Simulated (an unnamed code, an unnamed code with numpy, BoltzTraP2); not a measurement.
# How the level of theory moves the band edges of CrAgS2

Wanted: gap, extrema and masses of CrAgS2 under several levels of theory at one cell.

Main program and level: unnamed code; DFT PBEsol, scalar-relativistic, plane waves, PAW, in the first sound run; inputs show where later runs differ.

Report form: the programs' logs are mostly left out.

The database entry behind the starting cell differs from later determinations by our own check (c about 0.3 % short), so it need not match the best structure at ambient conditions.

### 1. The structure

It takes space group R3m (No. 160, trigonal). Conventional cell: a = 3.497 Å, b = 3.497 Å, c = 20.481 Å, α = 90.00°, β = 90.00°, γ = 120.00°. Nearest to Cr lie 6 S at 2.39 to 2.45 Å. Ag has 4 S at 2.36 to 2.71 Å nearest. Nearest to S lie 1 Ag at 2.36 Å and 3 Cr at 2.39 Å. S has 3 Cr at 2.45 Å and 3 Ag at 2.71 Å nearest. Farther neighbours and most contacts between anions are not listed.

### 2. The cell as tabulated

The cell keeps its given size, so that the results do not carry the functional's error in volume. The ions relax in it.

Contents of input.yaml:

```yaml
crystal:
  lattice:
    - [1.7487, 1.009612, 6.827]
    - [-1.7487, 1.009612, 6.827]
    - [0.0, -2.019225, 6.827]
  atoms:
    - { symbol: Cr, position: [1.0, 0.0, 0.0], spin: 2.93 }
    - { symbol: Ag, position: [0.844, 0.844, 0.844] }
    - { symbol: S, position: [0.7287, 0.7287, 0.7287] }
    - { symbol: S, position: [0.2659, 0.2659, 0.2659] }
kpoints:
  mp_grid: { grid: [9, 9, 9] }
hamiltonian:
  xc: pbesol
scf:
  occupations: { method: gaussian, width: 0.02 }
output:
  forces: true
  stress: true
  eigenvalues: true
  populations: true
magnetization:
  spin_polarized: true
relax:
  adjacent_minimum: "off"
  f_tol: 0.001
  max_steps: 60
```

Command:

```console
$ dft run input.yaml --threads 2 --pin off --max-ram 5120MiB --backend cpu --events-out ev --progress --plain --runs-dir out
```

The job ended after 53 s (2 threads of Intel Xeon 6975P-C (Granite Rapids), shared host; peak memory 0.61 GiB).

Relaxation path:

```
step  energy less that of the first step (eV)  largest force component (eV/Å)
   1                                   0.0000                          0.5743
   2                                  -0.0170                          0.1955
   3                                  -0.0201                          0.0217
   4                                  -0.0201                          0.0070
   5                                  -0.0201                          0.0019
   6                                  -0.0201                          0.0000
```

The run keeps the 6 symmetry operations that it works with, so distortions that break them were not tested.

The atoms that moved most (Å):

```
atom     dx     dy      dz  length
  S3  0.000  0.000  -0.037   0.037
 Ag2  0.000  0.000   0.035   0.035
  S4  0.000  0.000   0.019   0.019
 Cr1  0.000  0.000  -0.017   0.017
```

Final coordinates:

```xyz
4
Lattice="1.7487 1.0096 6.8270 -1.7487 1.0096 6.8270 0.0000 -2.0192 6.8270" Properties=species:S:1:pos:R:3 pbc="T T T"
Cr    1.7487    1.0096    6.8100
Ag    0.0000    0.0000   17.3207
S     0.0000    0.0000   14.8878
S     0.0000    0.0000    5.4649
```

This step gave:

```yaml
free_energy: -12643.0743 eV
magnetization: 3.000 μB
absolute_magnetization: 3.248 μB
site_moments: 2.636, 0.01219, -0.05438, -0.01535 μB
pressure: -3.398 GPa
energy_per_atom: -3160.7686 eV
volume_per_atom: 18.08 Å³
gap_by_spin: 0.7986, 0.8304 eV
vbm_k: 0, 0.1111, -0.1111
cbm_k: 0.1111, -0.4444, -0.4444
gap_on_the_ground_state_mesh: 0.6427 eV
direct_gap_on_the_ground_state_mesh: 0.8182 eV
```

The relaxation ends 5.0 meV an atom lower, with a largest force component of 2.5e-5 eV/Å.

### 3. Curvature at the band edges

The curvature is taken from levels at small steps around each extremum, in 13 directions and at two step lengths.

Contents of input.yaml:

```yaml
crystal:
  lattice:
    - [1.7486999286, 1.0096122079, 6.8270000246]
    - [-1.7486999286, 1.0096122079, 6.8270000246]
    - [0.0, -2.0192249157, 6.8269999507]
  atoms:
    - { symbol: Cr, position: [0.9991690172, -0.0008309828, -0.0008309828], spin: 2.9 }
    - { symbol: Ag, position: [0.8456963876, 0.8456963876, 0.8456963876] }
    - { symbol: S, position: [0.7269089691, 0.7269089691, 0.7269089691] }
    - { symbol: S, position: [0.2668256262, 0.2668256262, 0.2668256262] }
kpoints:
  mp_grid: { grid: [9, 9, 9] }
hamiltonian:
  xc: pbesol
scf:
  occupations: { method: gaussian, width: 0.01 }
  n_extra_bands: 10
output:
  eigenvalues: true
  populations: true
  eigenstates:
    kpoints:
      - [0.249284899, -0.341407955, -0.341407955]
      - [0.251511413, -0.343634469, -0.341407955]
      - [0.250570378, -0.340122477, -0.343978912]
      - [0.257977306, -0.332715549, -0.332715549]
      - [0.251768253, -0.342073368, -0.343225897]
      - [0.249950312, -0.343891309, -0.339590014]
      - [0.257005742, -0.336835879, -0.335261496]
      - [0.244712823, -0.349128798, -0.347554415]
      [... 257 more points cut here ...]
magnetization:
  spin_polarized: true
checkpoint:
  read: start.run
  write: ck
  compress: false
  write_wavefunctions: false
  write_every: 100000
```

Elapsed: 27 s, on 2 threads; peak memory 0.78 GiB; 52 s of CPU time.

Numbers from this step:

| Quantity | Value |
| --- | --- |
| gap | 0.5918 eV |
| least direct gap at the extrema | 0.7827 eV |

Principal masses from central differences at 0.008 and 0.03 1/Å; none where several bands meet, where no mass tensor could be fitted or where the gap at the point is too small for a parabola. Band extrema:

```
      band                point      k1       k2       k3  valleys in the zone  degeneracy  E - E_VBM (eV)  direct gap there (eV)  m1 (m_e)  m2 (m_e)  m3 (m_e)  DOS mass of one valley (m_e)  conductivity mass (m_e)  non-parabolicity (1/eV)
conduction  (-0.75,-0.34,-0.34)  0.2493  -0.3414  -0.3414                    6           1          0.5918                  1.062     0.438     0.453      4.92                         0.992                    0.639                        -
conduction                    F       0     -0.5     -0.5                    3           1          0.5993                    1.2         -         -         -                             -                        -                        -
conduction       (0.2,0.2,0.48)  0.2008   0.2008   0.4804                    6           1          0.6488                 0.7827     0.268     0.405     0.477                         0.373                    0.362                        -
   valence       (0,0.17,-0.17)       0   0.1733  -0.1733                    6           1               0                  1.021      0.36      1.94       2.1                          1.14                    0.796                        -
   valence   (-0.61,-0.5,-0.39)  0.3904     -0.5  -0.3904                    6           1         -0.0721                  1.415      1.56      3.66      8.77                          3.68                     2.91                        -
```

The refined gap is 0.592 eV, 51 meV under the value on the ground-state mesh, which misses an extremum.

### 4. Self-consistent run, BLYP

This step: DFT BLYP, scalar-relativistic, plane waves, PAW (unnamed code).

input.yaml, the sections that differ from step 3:

```yaml
hamiltonian:
  xc: blyp
scf:
  occupations: { method: gaussian, width: 0.01 }
output:
  forces: true
  stress: true
  eigenvalues: true
  populations: true
# crystal, kpoints, magnetization: as in step 3
# checkpoint: removed
```

It took 18 s on 2 threads; peak memory 0.58 GiB.

Numbers from this step:

```yaml
free_energy: -12805.5550 eV
absolute_magnetization: 3.174 μB
site_moments: 2.626, 0.01644, -0.03341, 0.001959 μB
pressure: 7.188 GPa
energy_per_atom: -3201.3888 eV
gap_by_spin: 0.9810, 0.9010 eV
gap_on_the_ground_state_mesh: 0.7161 eV
direct_gap_on_the_ground_state_mesh: 0.9730 eV
```

At this level the gap is 0.72 eV on the k-mesh of the self-consistent run, which can miss the band edges. The cell carries a net spin moment of 3.00 μB and an absolute one of 3.17 μB.

### 5. Curvature at the band edges, BLYP

Contents of input.yaml:

```yaml
crystal:
  lattice:
    - [1.7486999286, 1.0096122079, 6.8270000246]
    - [-1.7486999286, 1.0096122079, 6.8270000246]
    - [0.0, -2.0192249156, 6.8269999507]
  atoms:
    - { symbol: Cr, position: [0.9991690172, -0.0008309828, -0.0008309828], spin: 2.89 }
    - { symbol: Ag, position: [0.8456963876, 0.8456963876, 0.8456963876] }
    - { symbol: S, position: [0.7269089691, 0.7269089691, 0.7269089691] }
    - { symbol: S, position: [0.2668256262, 0.2668256262, 0.2668256262] }
kpoints:
  mp_grid: { grid: [9, 9, 9] }
hamiltonian:
  xc: blyp
scf:
  occupations: { method: gaussian, width: 0.01 }
  n_extra_bands: 10
output:
  eigenvalues: true
  populations: true
  eigenstates:
    kpoints:
      - [0.0, -0.5, -0.5]
      - [0.002226514, -0.502226514, -0.5]
      - [0.001285478, -0.498714522, -0.502570957]
      - [0.008692406, -0.491307594, -0.491307594]
      - [0.002483353, -0.500665413, -0.501817941]
      - [0.000665413, -0.502483353, -0.498182059]
      - [0.007720843, -0.495427924, -0.493853541]
      - [-0.004572076, -0.507720843, -0.506146459]
      [... 257 more points cut here ...]
magnetization:
  spin_polarized: true
checkpoint:
  read: start.run
  write: ck
  compress: false
  write_wavefunctions: false
  write_every: 100000
```

The job ended after 34 s (2 threads; peak memory 0.8 GiB; 67 s of CPU time).

This step gave:

```yaml
site_moments: 2.626, 0.01645, -0.03341, 0.001960 μB
gap_by_spin: 0.9811, 0.9011 eV
gap: 0.675 eV
direct_gap_on_the_ground_state_mesh: 0.9729 eV
least_direct_gap_at_the_extrema: 1.192 eV
```

Principal masses from central differences at 0.008 and 0.03 1/Å; none where several bands meet, where no mass tensor could be fitted or where the gap at the point is too small for a parabola; further search points (duplicates, points on the flank of a listed extremum, points without a mass tensor) are left out. Band extrema:

```
      band               point      k1       k2       k3  valleys in the zone  degeneracy  E - E_VBM (eV)  direct gap there (eV)  m1 (m_e)  m2 (m_e)  m3 (m_e)  DOS mass of one valley (m_e)  conductivity mass (m_e)  non-parabolicity (1/eV)
conduction                   F       0     -0.5     -0.5                    3           1           0.675                  1.285      0.46     0.539      29.3                          1.94                    0.738                        -
conduction    (0.22,0.64,0.64)  0.2162  -0.3608  -0.3608                    6           1           0.677                  1.192     0.478     0.491      21.1                          1.71                    0.719                        -
   valence      (0,0.17,-0.17)       0   0.1711  -0.1711                    6           1               0                  1.236      0.44       1.9       2.3                          1.24                    0.927                        -
   valence  (-0.61,-0.5,-0.39)  0.3917     -0.5  -0.3917                    6           1         -0.0865                  1.586      1.66      4.65      10.6                          4.34                     3.29                        -
```

The gap goes from 0.59 eV at the first level to 0.68 eV.

### 6. The levels side by side

This step: a comparison of the levels above (unnamed code with numpy post-processing).

Conductivity masses. Electrons: thermal values at 300 K, over all valleys and branches. Holes: thermal values at 300 K, over all valleys and branches. CPU times add up the ground-state, band and mass runs of each level on shared hosts; where the first level's ground state is a relaxation, they do not compare like with like.

```
      level  gap (eV)                   VBM                        CBM  electron conductivity mass (mₑ)  hole conductivity mass (mₑ)  CPU (s)
PBEsol, PAW     0.592  k = (0, 0.17, -0.17)  k = (-0.75, -0.34, -0.34)                              0.7                          1.5      305
  BLYP, PAW     0.675  k = (0, 0.17, -0.17)                          F                             0.78                         1.61      272
```

### 7. Results

```json
{
  "PBEsol, PAW": "gap 0.59 eV, k = (0, 0.17, -0.17) to k = (-0.75, -0.34, -0.34), electron conductivity mass 0.7 mₑ",
  "BLYP, PAW": "gap 0.68 eV, k = (0, 0.17, -0.17) to F, electron conductivity mass 0.78 mₑ"
}
```

The electron mass stays between 0.7 and 0.78 mₑ. At the common cell the levels leave pressures from -3.4 to 7.2 GPa; each relaxed on its own would give another gap. The place of the conduction-band minimum depends on the level. Every level here is semilocal, and such functionals tend to give gaps that are too small, so their spread is no measure of the error. All levels share one cell, so the differences come from the level of theory, with the cutoffs and files that go with it.

[Launcher and loader lines and one remark on files are left out of these logs.]

[Logs are printed without paths, hosts, clocks, repeated set-up lines and the standing remarks that a program may print on its own settings, such as how far it seeks lower states.]

[Hosts, paths, dates, database ids (printed as entryN), source tags and the programs' standing remarks are cut or masked in the printed files.]
